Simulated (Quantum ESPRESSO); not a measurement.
# BN (P6_3/mmc): modes at Γ and the response to a field, part 2 of 4

Aim: the zone-centre modes of BN (P6_3/mmc).

Quantum ESPRESSO 7.5; DFT PBEsol, scalar-relativistic, plane waves, PseudoDojo norm-conserving pseudopotentials.

So far. Step 2 (A first look): A gap of 4.3 eV opens on this mesh, so the crystal is taken as an insulator; the start stands at 2.5 GPa. Step 4 (Ground state): The cell stands at 6.7e-4 GPa, close enough for phonons. The relaxed cell has a = 2.506, c = 7.008 Å (conventional setting).

The database entry behind the starting cell differs from later determinations by our own check (about 0.3 % short, minor phase), so it need not match the best structure at ambient conditions.

### 5. Zone-centre response

At q = 0 one unit cell holds all displacements; symmetry groups them into irreducible representations that are solved one by one. The response to a field gives ε∞ and the Born charges, which polar modes need.

ph.in

```
phonons
&inputph
   prefix = 'x'
   outdir = './tmp'
   fildyn = 'g.dyn'
   tr2_ph = 1.0d-18
   epsil = .true.
/
0.000000000000 0.000000000000 0.000000000000
```

Started as:

```
OMP_NUM_THREADS=1 mpirun -n 4 ph.x -nk 4 -in ph.in > ph.out
```

What it wrote:

```text
[banners, grids, parts of the stress and lines that vanish by symmetry left out]
[banner, memory and clock lines left out]
Program PHONON v.7.5

     ./tmp/x.save/

     IMPORTANT: XC functional enforced from input :
     Exchange-correlation= PBESOL
                           (   1   4  10   8   0   0   0)
     Any further DFT definition will be discarded
     Please, verify this is what you really want

     G-vector sticks info

     Reading collected, re-writing distributed wavefunctions in ./tmp/

     Number and degeneracy of irreps per q-point
       N         xq(1)         xq(2)         xq(3)   N irreps
       1   0.000000000   0.000000000   0.000000000       8
        1   1   2   2   1   1   2   2

     Calculation of q =    0.0000000   0.0000000   0.0000000

     phonons

     bravais-lattice index     =            4
     lattice parameter (alat)  =       4.7351  a.u.
     unit-cell volume          =     257.1640 (a.u.)^3
     number of atoms/cell      =            4
     number of atomic types    =            2
     kinetic-energy cut-off    =      92.0000  Ry
     charge density cut-off    =     368.0000  Ry
     convergence threshold     =      1.0E-18
     beta                      =       0.7000
     number of iterations used =            4
     Exchange-correlation= PBESOL
                           (   1   4  10   8   0   0   0)

     celldm(1)=    4.73509  celldm(2)=    0.00000  celldm(3)=    2.79702
     celldm(4)=    0.00000  celldm(5)=    0.00000  celldm(6)=    0.00000

     crystal axes: (cart. coord. in units of alat)
               a(1) = (  1.0000  0.0000  0.0000 )
               a(2) = ( -0.5000  0.8660  0.0000 )
               a(3) = (  0.0000  0.0000  2.7970 )

     reciprocal axes: (cart. coord. in units 2 pi/alat)
               b(1) = (  1.0000  0.5774 -0.0000 )
               b(2) = (  0.0000  1.1547  0.0000 )
               b(3) = (  0.0000 -0.0000  0.3575 )

     Atoms inside the unit cell:

     Cartesian axes

     site n.  atom      mass           positions (alat units)
        1  B      10.8100   tau(    1) = (   -0.00000    0.57735    0.69926  )
        2  B      10.8100   tau(    2) = (    0.50000    0.28868    2.09777  )
        3  N      14.0070   tau(    3) = (   -0.00000    0.57735    2.09777  )
        4  N      14.0070   tau(    4) = (    0.50000    0.28868    0.69926  )

     Computing dynamical matrix for
                    q = (   0.0000000   0.0000000   0.0000000 )

     25 Sym.Ops. (with q -> -q+G )

     G cutoff =  208.9989  (  30699 G-vectors)     FFT grid: ( 30, 30, 90)
     number of k points=    57
                       cart. coord. in units 2pi/alat
        k(    1) = (   0.0000000   0.0000000   0.0000000), wk =   0.0034722
        k(    2) = (   0.0000000   0.0000000   0.0893808), wk =   0.0069444
        k(    3) = (   0.0000000   0.0000000  -0.1787616), wk =   0.0034722
        [... further k-points left out ...]

     PseudoPot. # 1 for B  read from file:
     ./pseudo/B.upf
     Pseudo is Norm-conserving + core correction, Zval =  3.0
     Using radial grid of 1534 points,  4 beta functions with:
                l(1) =   0
                l(2) =   0
                l(3) =   1
                l(4) =   1

     PseudoPot. # 2 for N  read from file:
     ./pseudo/N.upf
     Pseudo is Norm-conserving + core correction, Zval =  5.0
     Using radial grid of 1058 points,  4 beta functions with:
                l(1) =   0
                l(2) =   0
                l(3) =   1
                l(4) =   1

     Mode symmetry, D_6h(6/mmm) point group:

     Electric field:
     Dielectric constant
     Born effective charges as d Force / d E

     Atomic displacements:
     There are    8 irreducible representations

     Representation     1      1 modes -  To be done

     Representation     2      1 modes -  To be done

     Representation     3      2 modes -  To be done

     Representation     4      2 modes -  To be done

     Representation     5      1 modes -  To be done

     Representation     6      1 modes -  To be done

     Representation     7      2 modes -  To be done

     Representation     8      2 modes -  To be done

     Alpha used in Ewald sum =   2.8000

     Electric Fields Calculation

      iter #   1   av.it.:   6.7
      thresh= 1.000E-02 alpha_mix =  0.700 |ddv_scf|^2 =  5.385E-07

      iter #   2   av.it.:  10.8
      thresh= 7.338E-05 alpha_mix =  0.700 |ddv_scf|^2 =  3.638E-08

      iter #   3   av.it.:   9.8
      thresh= 1.907E-05 alpha_mix =  0.700 |ddv_scf|^2 =  1.838E-09

      iter #   4   av.it.:  10.3
      thresh= 4.287E-06 alpha_mix =  0.700 |ddv_scf|^2 =  9.403E-12

      iter #   5   av.it.:  10.8
      thresh= 3.066E-07 alpha_mix =  0.700 |ddv_scf|^2 =  1.849E-13

      iter #   6   av.it.:  11.1
      thresh= 4.300E-08 alpha_mix =  0.700 |ddv_scf|^2 =  2.427E-15

      iter #   7   av.it.:  10.9
      thresh= 4.927E-09 alpha_mix =  0.700 |ddv_scf|^2 =  2.618E-17

      iter #   8   av.it.:  11.6
      thresh= 5.117E-10 alpha_mix =  0.700 |ddv_scf|^2 =  8.900E-19

     End of electric fields calculation

          Dielectric constant in cartesian axis

          (       4.581634607      -0.000000000       0.000000000 )
          (      -0.000000000       4.581634607       0.000000000 )
          (       0.000000000       0.000000000       2.501904229 )

          Effective charges (d Force / dE) in cartesian axis without acoustic sum rule applied (asr)

           atom    1  B     Mean Z*:        2.01986
      Ex  (        2.69951       -0.00000        0.00000 )
      Ey  (       -0.00000        2.69951        0.00000 )
      Ez  (        0.00000       -0.00000        0.66055 )
           atom    2  B     Mean Z*:        2.01986
      Ex  (        2.69951       -0.00000        0.00000 )
      Ey  (       -0.00000        2.69951        0.00000 )
      Ez  (        0.00000       -0.00000        0.66055 )
           atom    3  N     Mean Z*:       -2.01978
      Ex  (       -2.69945        0.00000       -0.00000 )
      Ey  (       -0.00000       -2.69945       -0.00000 )
      Ez  (        0.00000       -0.00000       -0.66044 )
           atom    4  N     Mean Z*:       -2.01978
      Ex  (       -2.69945        0.00000        0.00000 )
      Ey  (        0.00000       -2.69945        0.00000 )
      Ez  (       -0.00000        0.00000       -0.66044 )

          Effective charges Sum: Mean:        0.00015
              0.00012       -0.00000        0.00000
              0.00000        0.00012       -0.00000
              0.00000        0.00000        0.00023

          Effective charges (d Force / dE) in cartesian axis with asr applied:
           atom    1  B     Mean Z*:        2.01982
      E*x (        2.69948       -0.00000        0.00000 )
      E*y (       -0.00000        2.69948        0.00000 )
      E*z (        0.00000        0.00000        0.66050 )
           atom    2  B     Mean Z*:        2.01982
      E*x (        2.69948       -0.00000        0.00000 )
      E*y (       -0.00000        2.69948        0.00000 )
      E*z (        0.00000        0.00000        0.66050 )
           atom    3  N     Mean Z*:       -2.01982
      E*x (       -2.69948        0.00000       -0.00000 )
      E*y (       -0.00000       -2.69948       -0.00000 )
      E*z (        0.00000       -0.00000       -0.66050 )
           atom    4  N     Mean Z*:       -2.01982
      E*x (       -2.69948        0.00000        0.00000 )
      E*y (        0.00000       -2.69948        0.00000 )
      E*z (       -0.00000        0.00000       -0.66050 )

     Representation #   1 mode #   1

     Self-consistent Calculation

      iter #   1   av.it.:   6.2
      thresh= 1.000E-02 alpha_mix =  0.700 |ddv_scf|^2 =  2.108E-05

      iter #   2   av.it.:   9.8
      thresh= 4.591E-04 alpha_mix =  0.700 |ddv_scf|^2 =  2.503E-05

      iter #   3   av.it.:   9.0
      thresh= 5.003E-04 alpha_mix =  0.700 |ddv_scf|^2 =  6.305E-10

      iter #   4   av.it.:   9.5
      thresh= 2.511E-06 alpha_mix =  0.700 |ddv_scf|^2 =  1.946E-11

      iter #   5   av.it.:   9.6
      thresh= 4.411E-07 alpha_mix =  0.700 |ddv_scf|^2 =  1.008E-13

      iter #   6   av.it.:   9.5
      thresh= 3.175E-08 alpha_mix =  0.700 |ddv_scf|^2 =  4.335E-15

[...]
End of self-consistent calculation

     Convergence has been achieved

     Representation #   2 mode #   2

     Self-consistent Calculation

[...]
End of self-consistent calculation

     Convergence has been achieved

     Representation #   3 modes #   3   4

     Self-consistent Calculation

[...]
End of self-consistent calculation

     Convergence has been achieved

     Representation #   4 modes #   5   6

     Self-consistent Calculation

[...]
End of self-consistent calculation

     Convergence has been achieved

     Representation #   5 mode #   7

     Self-consistent Calculation

[...]
End of self-consistent calculation

     Convergence has been achieved

     Representation #   6 mode #   8

     Self-consistent Calculation

[...]
End of self-consistent calculation

     Convergence has been achieved

     Representation #   7 modes #   9  10

     Self-consistent Calculation

[...]
End of self-consistent calculation

     Convergence has been achieved

     Representation #   8 modes #  11  12

     Self-consistent Calculation

      iter #   1   av.it.:   5.7
      thresh= 1.000E-02 alpha_mix =  0.700 |ddv_scf|^2 =  9.764E-09

      iter #   2   av.it.:  11.6
      thresh= 9.882E-06 alpha_mix =  0.700 |ddv_scf|^2 =  1.224E-10

      iter #   3   av.it.:  11.3
      thresh= 1.106E-06 alpha_mix =  0.700 |ddv_scf|^2 =  4.984E-12

      iter #   4   av.it.:  11.3
      thresh= 2.233E-07 alpha_mix =  0.700 |ddv_scf|^2 =  9.437E-14

      iter #   5   av.it.:  11.0
      thresh= 3.072E-08 alpha_mix =  0.700 |ddv_scf|^2 =  2.523E-16

      iter #   6   av.it.:  11.6
      thresh= 1.588E-09 alpha_mix =  0.700 |ddv_scf|^2 =  1.162E-18

      iter #   7   av.it.:  11.1
      thresh= 1.078E-10 alpha_mix =  0.700 |ddv_scf|^2 =  8.287E-20

     End of self-consistent calculation

     Convergence has been achieved

     Number of q in the star =    1
     List of q in the star:
          1   0.000000000   0.000000000   0.000000000

          Dielectric constant in cartesian axis

          (       4.581634607      -0.000000000       0.000000000 )
          (      -0.000000000       4.581634607       0.000000000 )
          (       0.000000000       0.000000000       2.501904229 )

          Effective charges (d Force / dE) in cartesian axis without acoustic sum rule applied (asr)

           atom    1  B     Mean Z*:        2.01986
      Ex  (        2.69951       -0.00000        0.00000 )
      Ey  (       -0.00000        2.69951        0.00000 )
      Ez  (        0.00000       -0.00000        0.66055 )
           atom    2  B     Mean Z*:        2.01986
      Ex  (        2.69951       -0.00000        0.00000 )
      Ey  (       -0.00000        2.69951        0.00000 )
      Ez  (        0.00000       -0.00000        0.66055 )
           atom    3  N     Mean Z*:       -2.01978
      Ex  (       -2.69945        0.00000       -0.00000 )
      Ey  (       -0.00000       -2.69945       -0.00000 )
      Ez  (        0.00000       -0.00000       -0.66044 )
           atom    4  N     Mean Z*:       -2.01978
      Ex  (       -2.69945        0.00000        0.00000 )
      Ey  (        0.00000       -2.69945        0.00000 )
      Ez  (       -0.00000        0.00000       -0.66044 )

          Effective charges Sum: Mean:        0.00015
              0.00012       -0.00000        0.00000
              0.00000        0.00012       -0.00000
              0.00000        0.00000        0.00023

          Effective charges (d Force / dE) in cartesian axis with asr applied:
           atom    1  B     Mean Z*:        2.01982
      E*x (        2.69948       -0.00000        0.00000 )
      E*y (       -0.00000        2.69948        0.00000 )
      E*z (        0.00000        0.00000        0.66050 )
           atom    2  B     Mean Z*:        2.01982
      E*x (        2.69948       -0.00000        0.00000 )
      E*y (       -0.00000        2.69948        0.00000 )
      E*z (        0.00000        0.00000        0.66050 )
           atom    3  N     Mean Z*:       -2.01982
      E*x (       -2.69948        0.00000       -0.00000 )
      E*y (       -0.00000       -2.69948       -0.00000 )
      E*z (        0.00000       -0.00000       -0.66050 )
           atom    4  N     Mean Z*:       -2.01982
      E*x (       -2.69948        0.00000        0.00000 )
      E*y (        0.00000       -2.69948        0.00000 )
      E*z (       -0.00000        0.00000       -0.66050 )

     Diagonalizing the dynamical matrix

     q = (    0.000000000   0.000000000   0.000000000 )

 **************************************************************************
     freq (    1) =      -0.090771 [THz] =      -3.027789 [cm-1]
     freq (    2) =      -0.010420 [THz] =      -0.347570 [cm-1]
     freq (    3) =      -0.010420 [THz] =      -0.347570 [cm-1]
     freq (    4) =       1.024459 [THz] =      34.172286 [cm-1]
     freq (    5) =       1.024459 [THz] =      34.172286 [cm-1]
     freq (    6) =       1.972682 [THz] =      65.801576 [cm-1]
     freq (    7) =      22.744715 [THz] =     758.682041 [cm-1]
     freq (    8) =      23.970094 [THz] =     799.556277 [cm-1]
     freq (    9) =      40.942222 [THz] =    1365.685515 [cm-1]
     freq (   10) =      40.942222 [THz] =    1365.685515 [cm-1]
     freq (   11) =      40.946604 [THz] =    1365.831682 [cm-1]
     freq (   12) =      40.946604 [THz] =    1365.831682 [cm-1]
 **************************************************************************

     Mode symmetry, D_6h(6/mmm) point group:

     freq (   1-   1) =         -3.0  [cm-1]   --> A_2u            I
     freq (   2-   3) =         -0.3  [cm-1]   --> E_1u            I
     freq (   4-   5) =         34.2  [cm-1]   --> E_2g            R
     freq (   6-   6) =         65.8  [cm-1]   --> B_1g
     freq (   7-   7) =        758.7  [cm-1]   --> A_2u            I
     freq (   8-   8) =        799.6  [cm-1]   --> B_1g
     freq (   9-  10) =       1365.7  [cm-1]   --> E_2g            R
     freq (  11-  12) =       1365.8  [cm-1]   --> E_1u            I
```

Wall time 2.6 min (4 MPI ranks of AMD EPYC 7B13 (Zen 3), shared host).

Read from the output:

```yaml
miss_of_the_charge_sum_rule: 2.20e-4 e
largest_acoustic_frequency_at_the_zone_centre_before_the_sum_rule: -3.03 cm⁻¹
highest_optical_zone_centre_mode_no_lo_to_term: 1366 cm⁻¹
lowest_optical_zone_centre_mode: 34.17 cm⁻¹
mean_high_frequency_dielectric_constant: 3.888
largest_born_charge_in_size_third_of_the_trace: 2.020 e
```

Born charge (rows field, columns displacement), before the sum rule (e), principal values of the symmetric part by kind of site:

```tsv
atom	atoms with these values	low	middle	high	mean
B1	2	0.66	2.70	2.70	2.02
N3	2	-2.70	-2.70	-0.66	-2.02
```

In full for B1:

```
2.70 0.00 0.00
0.00 2.70 0.00
0.00 0.00 0.66
```

High-frequency dielectric tensor:

```
4.58 0.00 0.00
0.00 4.58 0.00
0.00 0.00 2.50
```

The acoustic modes at Γ come out as far as 3.0 cm⁻¹ from zero, where they should vanish, a small numerical error; the Born charges miss their sum rule by 2.2e-4 e, which is good.

### 6. Modes with the sum rule

A rigid shift of the crystal must cost nothing, but grids and finite bases break this; the acoustic sum rule is imposed before the matrix is diagonalised again. With Born charges the intensities follow, and the static dielectric tensor.

dynmat.in

```
&input
   fildyn = 'g.dyn'
   asr = 'crystal'
   fileig = 'dynmat.eig'
   lperm = .true.
/
```

Started as:

```
dynmat.x -in dynmat.in > dynmat.out
```

What it wrote:

```text
[banner, memory and clock lines left out]
Program DYNMAT v.7.5

     Reading Dynamical Matrix from file g.dyn
     ...Force constants read
     ...epsilon and Z* read
     Acoustic Sum Rule: || Z*(ASR) - Z*(orig)|| =    1.404787E-04
     Acoustic Sum Rule: ||dyn(ASR) - dyn(orig)||=    9.531132E-06
     A direction for q was not specified:TO-LO splitting will be absent

     Polarizability (A^3 units)
     multiply by 0.509477 for Clausius-Mossotti correction
        10.861379   -0.000000    0.000000
        -0.000000   10.861379    0.000000
         0.000000    0.000000    4.554555

     IR activities are in (D/A)^2/amu units

# mode   [cm-1]    [THz]      IR
    1     -0.00   -0.0000    0.0000
    2      0.00    0.0000    0.0000
    3      0.00    0.0000    0.0000
    4     34.17    1.0245    0.0000
    5     34.17    1.0245    0.0000
    6     65.80    1.9727    0.0000
    7    758.68   22.7447    3.2993
    8    799.56   23.9701    0.0000
    9   1365.69   40.9422    0.0000
   10   1365.69   40.9422    0.0000
   11   1365.83   40.9466   55.1108
   12   1365.83   40.9466   55.1108

Electronic dielectric permittivity tensor (relative, adimensional)
         4.581635   -0.000000    0.000000
        -0.000000    4.581635    0.000000
         0.000000    0.000000    2.501904

 ... with zone-center polar mode contributions
         6.235050   -0.000000   -0.000000
        -0.000000    6.235050    0.000000
        -0.000000    0.000000    2.822708

[end of the log left out, with the tail of the file of modes that dynmat.x writes under the same name]
```

Wall time 0.66 s (1 thread).

Read from the output:

```yaml
mean_static_dielectric_constant: 5.098
```

Unit eigenvectors of the mass-weighted matrix after the sum rule; no LO-TO term. The modes at Γ (shares of kinetic energy by element, %):

```tsv
mode	frequency (cm⁻¹)	B %	N %
1	0.0	44	56
2	0.0	44	56
3	0.0	44	56
4	34.2	44	56
5	34.2	44	56
6	65.8	44	56
7	758.7	56	44
8	799.6	56	44
9	1365.7	56	44
10	1365.7	56	44
11	1365.8	56	44
12	1365.8	56	44
```

Displacements in mode 5 (34.2 cm⁻¹), the largest set to 1:
```
B1  -1.00 -0.19  0.00
B2   1.00  0.19  0.00
N3   1.00  0.19  0.00
N4  -1.00 -0.19  0.00
```

Displacements in mode 12 (1365.8 cm⁻¹), the largest set to 1:
```
B1   1.00  0.02  0.00
B2   1.00  0.02  0.00
N3  -0.77 -0.01  0.00
N4  -0.77 -0.01  0.00
```

Degenerate modes summed, no LO-TO term. Infrared lines, with heights relative to the strongest:

```tsv
position (cm⁻¹)	lines merged	IR intensity, relative
34	2	0.0
66	1	0.0
759	1	3.0
800	1	0.0
1366	4	100
```

Static dielectric tensor (ions relaxed, fixed cell):

```
6.24 0.00 0.00
0.00 6.24 0.00
0.00 0.00 2.82
```

The rule moves no optical mode by more than 0.1 cm⁻¹.

[end of part 2 of 4]

[Host names and launcher messages were left out of these logs when they were recorded.]

[Logs are printed without paths, hosts, clocks, repeated set-up lines and the standing remarks that a program may print on its own settings, such as how far it seeks lower states.]

[Hosts, paths, dates, database ids (printed as entryN), source tags and the programs' standing remarks are cut or masked in the printed files.]
